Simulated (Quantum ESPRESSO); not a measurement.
# LaNiO3: which magnetic order is lowest, part 2 of 2

Aim: find out which collinear order of LaNiO3 costs least.

Quantum ESPRESSO 7.5; LDA; plane waves with GBRV 1.5 LDA potentials, no spin-orbit coupling.

So far, absolute magnetization (μB): step 2 (start 1: ferro ++) 0.013.

**3. Run 2, typed as antiferro +−**

The input, pw.in:

```
&CONTROL
  calculation = 'scf'
  prefix = 'pwscf'
  outdir = './tmp'
  pseudo_dir = './pseudo'
  disk_io = 'nowf'
/
&SYSTEM
  ibrav = 0
  nat = 10
  ntyp = 4
  ecutwfc = 40
  ecutrho = 280
  nbnd = 61
  occupations = 'smearing'
  smearing = 'fd'
  degauss = 0.00367493
  nspin = 2
  starting_magnetization(1) = 0
  starting_magnetization(2) = 0.1111
  starting_magnetization(3) = -0.1111
  starting_magnetization(4) = 0
/
&ELECTRONS
  conv_thr = 2d-08
  electron_maxstep = 150
  mixing_beta = 0.3
/
ATOMIC_SPECIES
La    138.9055 la_lda_v1.uspp.F.UPF
Ni1    58.6934 ni_lda_v1.4.uspp.F.UPF
Ni2    58.6934 ni_lda_v1.4.uspp.F.UPF
O      15.9990 o_lda_v1.2.uspp.F.UPF
CELL_PARAMETERS angstrom
   2.7268000000    1.5743187140    4.3687333333
  -2.7268000000    1.5743187140    4.3687333333
   0.0000000000   -3.1486374281    4.3687333333
ATOMIC_POSITIONS crystal
La      0.2500000000    0.2500000000    0.2500000000
La      0.7500000000    0.7500000000    0.7500000000
Ni1     0.0000000000    0.0000000000    0.0000000000
Ni2     0.5000000000    0.5000000000    0.5000000000
O       0.7967000000    0.7033000000    0.2500000000
O       0.2500000000    0.7967000000    0.7033000000
O       0.7033000000    0.2500000000    0.7967000000
O       0.2033000000    0.2967000000    0.7500000000
O       0.7500000000    0.2033000000    0.2967000000
O       0.2967000000    0.7500000000    0.2033000000
K_POINTS automatic
4 4 4 0 0 0
```

Run with:

```
$ OMP_NUM_THREADS=1 mpirun -n 4 pw.x -nk 4 -in pw.in > pw.out
```

Output:

```text
[banner, memory and clock lines left out]
Program PWSCF v.7.5 starts

     Message from routine setup:
     using ibrav=0 with symmetry is DISCOURAGED, use correct ibrav instead

     bravais-lattice index     =            0
     lattice parameter (alat)  =      10.1764  a.u.
     unit-cell volume          =     759.3628 (a.u.)^3
     number of atoms/cell      =           10
     number of atomic types    =            4
     number of electrons       =        94.00
     number of Kohn-Sham states=           61
     kinetic-energy cutoff     =      40.0000  Ry
     charge density cutoff     =     280.0000  Ry
     scf convergence threshold =      2.0E-08
     mixing beta               =       0.3000
     number of iterations used =            8  plain     mixing
     Exchange-correlation= SLA  PZ   NOGX NOGC
                           (   1   1   0   0   0   0   0)

     celldm(1)=  10.176443  celldm(2)=   0.000000  celldm(3)=   0.000000
     celldm(4)=   0.000000  celldm(5)=   0.000000  celldm(6)=   0.000000

     crystal axes: (cart. coord. in units of alat)
               a(1) = (   0.506356   0.292345   0.811257 )
               a(2) = (  -0.506356   0.292345   0.811257 )
               a(3) = (   0.000000  -0.584690   0.811257 )

     reciprocal axes: (cart. coord. in units 2 pi/alat)
               b(1) = (  0.987447  0.570103  0.410885 )
               b(2) = ( -0.987447  0.570103  0.410885 )
               b(3) = (  0.000000 -1.140206  0.410885 )

     PseudoPot. # 1 for La read from file:
     la_lda_v1.uspp.F.UPF
     Pseudo is Ultrasoft + core correction, Zval = 11.0

     PseudoPot. # 2 for Ni read from file:
     ni_lda_v1.4.uspp.F.UPF
     Pseudo is Ultrasoft + core correction, Zval = 18.0

     PseudoPot. # 3 for Ni read from file:
     ni_lda_v1.4.uspp.F.UPF
     Pseudo is Ultrasoft + core correction, Zval = 18.0

     PseudoPot. # 4 for O  read from file:
     o_lda_v1.2.uspp.F.UPF
     Pseudo is Ultrasoft + core correction, Zval =  6.0

     atomic species   valence    mass     pseudopotential
     La               11.00   138.90550     La( 1.00)
     Ni1              18.00    58.69340     Ni( 1.00)
     Ni2              18.00    58.69340     Ni( 1.00)
     O                 6.00    15.99900     O ( 1.00)

     Starting magnetic structure
     atomic species   magnetization
     La              0.000
     Ni1             0.111
     Ni2            -0.111
     O               0.000

      6 Sym. Ops., with inversion, found

   Cartesian axes

     site n.     atom                  positions (alat units)
         1        La     tau(   1) = (   0.0000000  -0.0000000   0.6084427  )
         2        La     tau(   2) = (  -0.0000000  -0.0000000   1.8253281  )
         3        Ni1    tau(   3) = (   0.0000000   0.0000000   0.0000000  )
         4        Ni2    tau(   4) = (   0.0000000  -0.0000000   1.2168854  )
         5        O      tau(   5) = (   0.0472937   0.2923449   1.4196996  )
         6        O      tau(   6) = (  -0.2768250  -0.1052149   1.4196996  )
         7        O      tau(   7) = (   0.2295313  -0.1871300   1.4196996  )
         8        O      tau(   8) = (  -0.0472937  -0.2923449   1.0140712  )
         9        O      tau(   9) = (   0.2768250   0.1052149   1.0140712  )
        10        O      tau(  10) = (  -0.2295313   0.1871300   1.0140712  )

     number of k points=    14  Fermi-Dirac smearing, width (Ry)=  0.0037
                       cart. coord. in units 2pi/alat
        k(    1) = (   0.0000000   0.0000000   0.0000000), wk =   0.0156250
        k(    2) = (   0.0000000  -0.2850514   0.1027213), wk =   0.0937500
        k(    3) = (   0.0000000   0.5701028  -0.2054425), wk =   0.0468750
        k(    4) = (  -0.2468618  -0.1425257   0.2054425), wk =   0.0937500
        k(    5) = (  -0.2468618   0.7126286  -0.1027213), wk =   0.0937500
        [... 9 further k-points ...]

     Dense  grid:    60097 G-vectors     FFT dimensions: (  60,  60,  60)

     Smooth grid:    25971 G-vectors     FFT dimensions: (  45,  45,  45)

     Check: negative core charge=   -0.000007
     Generating pointlists ...
     new r_m :   0.1894 (alat units)  1.9270 (a.u.) for type    1
     new r_m :   0.1481 (alat units)  1.5067 (a.u.) for type    2
     new r_m :   0.1481 (alat units)  1.5067 (a.u.) for type    3
     new r_m :   0.1481 (alat units)  1.5067 (a.u.) for type    4

     Initial potential from superposition of free atoms

     starting charge      89.9427, renormalised to      94.0000

     negative rho (up, down):  8.715E-02 8.715E-02
     Starting wfcs are   90 randomized atomic wfcs

     Self-consistent Calculation

     iteration #  1     ecut=    40.00 Ry     beta= 0.30
     Davidson diagonalization with overlap
     ethr =  1.00E-02,  avg # of iterations =  2.2

     total energy              =   -1044.77108197 Ry
     estimated scf accuracy    <      93.18898556 Ry

     total magnetization       =     0.00 Bohr mag/cell
     absolute magnetization    =     1.70 Bohr mag/cell

     iteration #  2     ecut=    40.00 Ry     beta= 0.30
     Davidson diagonalization with overlap
     ethr =  1.00E-02,  avg # of iterations =  5.0

     total energy              =   -1088.08524513 Ry
     estimated scf accuracy    <      57.52043206 Ry

     total magnetization       =     0.00 Bohr mag/cell
     absolute magnetization    =     0.20 Bohr mag/cell

     [... further iterations left out ...]

     iteration # 17     ecut=    40.00 Ry     beta= 0.30
     Davidson diagonalization with overlap
     ethr =  1.08E-09,  avg # of iterations =  4.0

     negative rho (up, down):  6.538E-02 6.538E-02

     total energy              =   -1085.33471341 Ry
     estimated scf accuracy    <       0.00000013 Ry

     total magnetization       =     0.00 Bohr mag/cell
     absolute magnetization    =     0.00 Bohr mag/cell

     iteration # 18     ecut=    40.00 Ry     beta= 0.30
     Davidson diagonalization with overlap
     ethr =  1.36E-10,  avg # of iterations =  3.5

     negative rho (up, down):  6.536E-02 6.536E-02

     Magnetic moment per site  (integrated on atomic sphere of radius R)
     atom   1 (R=0.189)  charge=  6.5394  magn=  0.0000
     atom   2 (R=0.189)  charge=  6.5394  magn=  0.0000
     atom   3 (R=0.148)  charge= 15.2793  magn=  0.0015
     atom   4 (R=0.148)  charge= 15.2795  magn=  0.0015
     atom   5 (R=0.148)  charge=  5.2764  magn=  0.0001
     atom   6 (R=0.148)  charge=  5.2764  magn=  0.0001
     atom   7 (R=0.148)  charge=  5.2764  magn=  0.0001
     atom   8 (R=0.148)  charge=  5.2764  magn=  0.0001
     atom   9 (R=0.148)  charge=  5.2764  magn=  0.0001
     atom  10 (R=0.148)  charge=  5.2764  magn=  0.0001

     End of self-consistent calculation

     [... lines left out ...]
     the Fermi energy is    12.8583 ev

!    total energy              =   -1085.33471344 Ry
     estimated scf accuracy    <       0.00000002 Ry
     smearing contrib. (-TS)   =      -0.00307576 Ry
     internal energy E=F+TS    =   -1085.33163767 Ry

     The total energy is F=E-TS. E is the sum of the following terms:
     one-electron contribution =    -592.39788420 Ry
     hartree contribution      =     357.86853092 Ry
     xc contribution           =    -211.13508607 Ry
     ewald contribution        =    -639.66719833 Ry

     total magnetization       =     0.00 Bohr mag/cell
     absolute magnetization    =     0.00 Bohr mag/cell

     convergence has been achieved in  18 iterations
```

It took 77 s on 4 MPI ranks of Arm Neoverse V2, shared host; peak memory 1.1 GiB.

Spin moment in the atom's sphere by atom:

```
atom  spin moment in the atom's sphere (μB)
 La1                                 0.0000
 La2                                 0.0000
 Ni3                                 0.0015
 Ni4                                 0.0015
  O5                                 0.0001
  O6                                 0.0001
  O7                                 0.0001
  O8                                 0.0001
  O9                                 0.0001
 O10                                 0.0001
```

Read from the output:

```yaml
smearing_term_ts: 0.04185 eV
magnetization: 0 μB
absolute_magnetization: 0 μB
final_state: non-magnetic
```

**4. The states side by side**

An order is kept where moments of 0.15 μB or more survive with the typed signs; meshes match where a doubled cell samples the same k points as the first cell.

Orders:

```
       start   final state  typed order kept  energy over the lowest (meV a seeded atom)  largest site moment (μB)  net moment (μB a cell of the first run)  mesh matched  CPU time (s)
    ferro ++  non-magnetic                no                                           0                   0.00453                                  0.01231           yes         359.8
antiferro +-  non-magnetic                no                                           0                  0.001504                                 0.004048           yes         308.3
```

**5. Summary of results**

```
lowest state found  : non-magnetic (from ferro ++ and antiferro +-)
largest site moment : 0.00453 μB
```

In words: The lowest state carries no moment, and no start kept one. This is the lowest of 2 collinear or spinless starts, no proof of the ground state. No Hubbard term acts here. In such compounds local and semilocal functionals without one often delocalise the d electrons, and can shrink or lose moments and miss the size, sign and order of the couplings. The smearing term is large for its width, so states at the Fermi level are partly filled: at this level the cell is a metal or has a gap of a few widths at most.

[Logs and program files are shortened in this print: banners, set-up blocks, solver, clock and traceback lines can be left out without a mark of their own.]

[Logs are printed without paths, hosts, clocks, repeated set-up lines and the standing remarks that a program may print on its own settings, such as how far it seeks lower states.]

[Hosts, paths, dates, database ids (printed as entryN), source tags and the programs' standing remarks are cut or masked in the printed files.]

[Where a cell is said to come from a database of computed structures, the database is the Materials Project.]
